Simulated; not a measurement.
# LiMnO2: which magnetic order is lowest, part 2 of 2

Does LiMnO2 prefer parallel or opposed moments?

Plane-wave spin-polarised DFT; first run at PBEsol with U = 2.4 eV on Mn d; each input names its own settings.

So far, largest site moment (μB): step 2 (run 1 (ferro +)) 3.56; step 3 (order 2, typed as antiferro q=(0,1/2,1/2) +−) 3.49.

### Step 4. Start 3: antiferro q=(1/2,1/2,1/2) +− (continued)

Level of this step: PBEsol with U = 2.4 eV on Mn d; plane-wave spin-polarised DFT, collinear, default PAW files, self-consistent single point.

Site moment by atom:

| atom | site moment (μB) |
| --- | --- |
| Li1 | 0.00 |
| Li2 | 0.00 |
| Mn3 | 3.55 |
| Mn4 | -3.55 |
| O5 | 0.03 |
| O6 | -0.03 |
| O7 | -0.03 |
| O8 | 0.03 |

The run ends antiferromagnetic, with moments up to 3.55 μB, 8.20 meV an atom above the first run in free energy.

### Step 5. Start 4: antiferro q=(0,0,1/2) +−

The shells start from the occupation matrices of the lowest run so far, in the hope that the orders share one orbital state.

The cell is doubled to 8 atoms to hold this order.

This run holds the same structure in another cell (a 10.372 → 5.186 Å, b 9.921 → 5.186 Å, c 9.921 → 10.372 Å, α 17.5 → 33.9°, β 16.9 → 33.9°, γ 16.9 → 33.9°).

input.yaml reads:

```yaml
crystal:
  lattice:
    - [1.5111172702, 0.8724439627, 4.8833847127]
    - [-1.5111172702, 0.8724439627, 4.8833847127]
    - [0.0, -3.4897758508, 9.7667694254]
  atoms:
    - { symbol: Li, position: [0.5, 0.5, 0.25] }
    - { symbol: Li, position: [0.5, 0.5, 0.75] }
    - { symbol: Mn, position: [0.0, 0.0, 0.0], spin: 4.5 }
    - { symbol: Mn, position: [0.0, 0.0, 0.5], spin: -4.5 }
    - { symbol: O, position: [0.25758, 0.25758, 0.12879] }
    - { symbol: O, position: [0.25758, 0.25758, 0.62879] }
    - { symbol: O, position: [0.74242, 0.74242, 0.37121] }
    - { symbol: O, position: [0.74242, 0.74242, 0.87121] }
magnetization:
  spin_polarized: true
kpoints:
  mp_grid: { grid: [10, 10, 5] }
hamiltonian:
  xc: pbesol
  hubbard:
    occupation_matrices:
      a1_more:
        matrix:
          - [0.9972, 0.0, 0.0, 0.0, 0.0]
          - [0.0, 0.8584, 0.0, 0.0, 0.1015]
          - [0.0, 0.0, 0.8584, 0.1015, 0.0]
          - [0.0, 0.0, 0.1015, 0.9204, 0.0]
          - [0.0, 0.1015, 0.0, 0.0, 0.9204]
      a1_less:
        matrix:
          - [0.0638, 0.0, 0.0, 0.0, 0.0]
          - [0.0, 0.1413, 0.0, 0.0, -0.0617]
          - [0.0, 0.0, 0.1413, -0.0617, 0.0]
          - [0.0, 0.0, -0.0617, 0.1165, 0.0]
          - [0.0, -0.0617, 0.0, 0.0, 0.1165]
    sites:
      - { site: 2, l: d, u_eff: 2.4, starting_ns: [{ spin: up, occupation_matrix: a1_more }, { spin: down, occupation_matrix: a1_less }] }
      - { site: 3, l: d, u_eff: 2.4, starting_ns: [{ spin: up, occupation_matrix: a1_less }, { spin: down, occupation_matrix: a1_more }] }
scf:
  occupations: { method: fermi_dirac, width: 0.02 }
  lower_state_search: "off"
checkpoint:
  write: ground.run
  compress: false
  write_wavefunctions: false
  write_every: 100000
```

Command:

```bash
$ dft run input.yaml --threads 2 --pin off --max-ram 5120MiB --backend cpu --events-out ev --progress --plain --runs-dir out
```

Numbers of over 12 decimals in the logs are rounded to 6 here.

Log:

```text
[...]
Crystal: 8 atoms, lattice volume = 77.257 Å³
Basis set: ecut = 420 eV, 1489 PW (Γ), FFT grids on a1−a2, a2, −a1−a2+a3
Bands: 43, of which v1, the nominal top of the filled ones, is band 30 counted from 1 (29 counted from 0)
Symmetry: 4 space group operations
[...]
k-points: 141 of 500
[...]
Starting moments: Σ|m| = 9 μB on 2 of 8 sites
[...]
Free energy (F): -10388.520567 eV
[...]
Internal energy: -10388.516019 eV  (E = F + TS)
E sigma→0 (E₀):  -10388.518293 eV
Entropy (-TS):   -0.004548 eV (-0.568 meV/atom)
Fermi energy:    9.150887 eV
[...]
--- Specified on-site occupations, and those of the state reported ---
  electrons in the specified blocks: 10.2684 specified, 10.2816 found
[...]
Occupation matrices written to <dir>
[key lines of the parts left out:]
SCF converged after 15 iterations
Magnetization: 0.0000 μB (30.0000 up, 30.0000 down)
```

It took 16 s on 2 threads of Arm Neoverse V2, shared host; peak memory 0.89 GiB; 32 s of CPU time.

The program warns that the typed orbital occupations were not kept in this run.

The run ends antiferromagnetic, with moments up to 3.48 μB, 0.844 meV an atom above the first run in free energy.

### Step 6. Energies of the orders

Lowest of the starts tried; no proof of the ground state. Ranking, by row:

| typed order | final state | order kept | energy over the lowest (meV an atom) | energy (meV a magnetic atom) | largest moment (μB) | net moment (μB a cell) | atoms |
| --- | --- | --- | --- | --- | --- | --- | --- |
| ferro + | ferromagnetic | yes | 0 | 0 | 3.563 | 4 | 4 |
| antiferro q=(0,1/2,1/2) +- | antiferromagnetic | yes | 0.065 | 0.262 | 3.487 | 0 | 8 |
| antiferro q=(0,0,1/2) +- | antiferromagnetic | yes | 0.844 | 3.377 | 3.479 | 0 | 8 |
| antiferro q=(1/2,1/2,1/2) +- | antiferromagnetic | yes | 8.198 | 32.79 | 3.553 | 0 | 8 |

### Step 7. Check by the couplings

Couplings from a run on the lowest state (constrained moments), the nearest shells, then any above a tenth of the largest J:

| pair | distance (Å) | mean J (meV) | range within the shell (meV) |
| --- | --- | --- | --- |
| Mn–Mn | 3.02 | 0.446 | 0 |
| Mn–Mn | 5.19 | 0.116 | 0 |
| Mn–Mn | 5.23 | 0.435 | 0 |
| Mn–Mn | 6.00 | 0.828 | 0 |
| Mn–Mn | 6.04 | 3.59 | 0 |
| Mn–Mn | 6.72 | 0.343 | 0 |
| Mn–Mn | 7.96 | 0.0268 | 0 |
| Mn–Mn | 8.00 | -0.0147 | 0 |

With E = −Σ J e·e over ordered pairs, summed pair by pair out to 11.62 Å, the orders cost (meV a magnetic atom):

| typed order | self-consistent | from the couplings |
| --- | --- | --- |
| ferro + | 0.0 | 0.0 |
| antiferro q=(0,1/2,1/2) +- | 0.3 | 13.5 |
| antiferro q=(0,0,1/2) +- | 3.4 | 22.9 |
| antiferro q=(1/2,1/2,1/2) +- | 32.8 | 22.9 |

### Step 8. What came out

| Quantity | Value |
| --- | --- |
| lowest state found | ferromagnetic (typed ferro +) |
| largest site moment in that state | 3.56 μB |
| net moment a cell in that state | 4 μB |
| next state | antiferromagnetic, 0.262 meV a magnetic atom higher |

Of the runs that finished, the ferromagnetic state from the start «ferro +» lies lowest, with moments up to 3.56 μB, 0.26 meV a magnetic atom below the next, an antiferromagnetic state. The two lowest states lie so close that the mesh, the functional or spin–orbit coupling could swap them. The moments on Mn change by no more than 3 % between the orders, so they keep their size. Some runs did not keep the orbital occupations they were started from; how far that moves their energies was not tested. The couplings rank the orders otherwise than the self-consistent runs; why was not tested. These are free energies at a smearing of 0.02 eV; extrapolated to zero width the step to the next state is 0.636 meV a magnetic atom.

What this leaves open: Only free energies at a smearing of 0.02 eV are compared; with states at the Fermi level the differences shift at zero width. Only 4 distinct end states were reached, which is no proof of the ground state: further patterns and wavevectors are not in the ranking. The cell is a computed entry of a database, at its computed volume; whether it is the phase that this substance takes at low temperature was not checked, so the results belong to this structure alone. This state has no gap, for one spin at least. Whether the real crystal is a metal was not checked: correlation or a distortion that this level or cell lacks can open a gap in such compounds, and a U can create order in a metal.

[Logs and program files are shortened in this print: banners, set-up blocks, solver, clock and traceback lines can be left out without a mark of their own.]

[Logs are printed without paths, hosts, clocks, repeated set-up lines and the standing remarks that a program may print on its own settings, such as how far it seeks lower states.]

[Hosts, paths, dates, database ids (printed as entryN), source tags and the programs' standing remarks are cut or masked in the printed files.]

[Where a cell is said to come from a database of computed structures, the database is the Materials Project.]
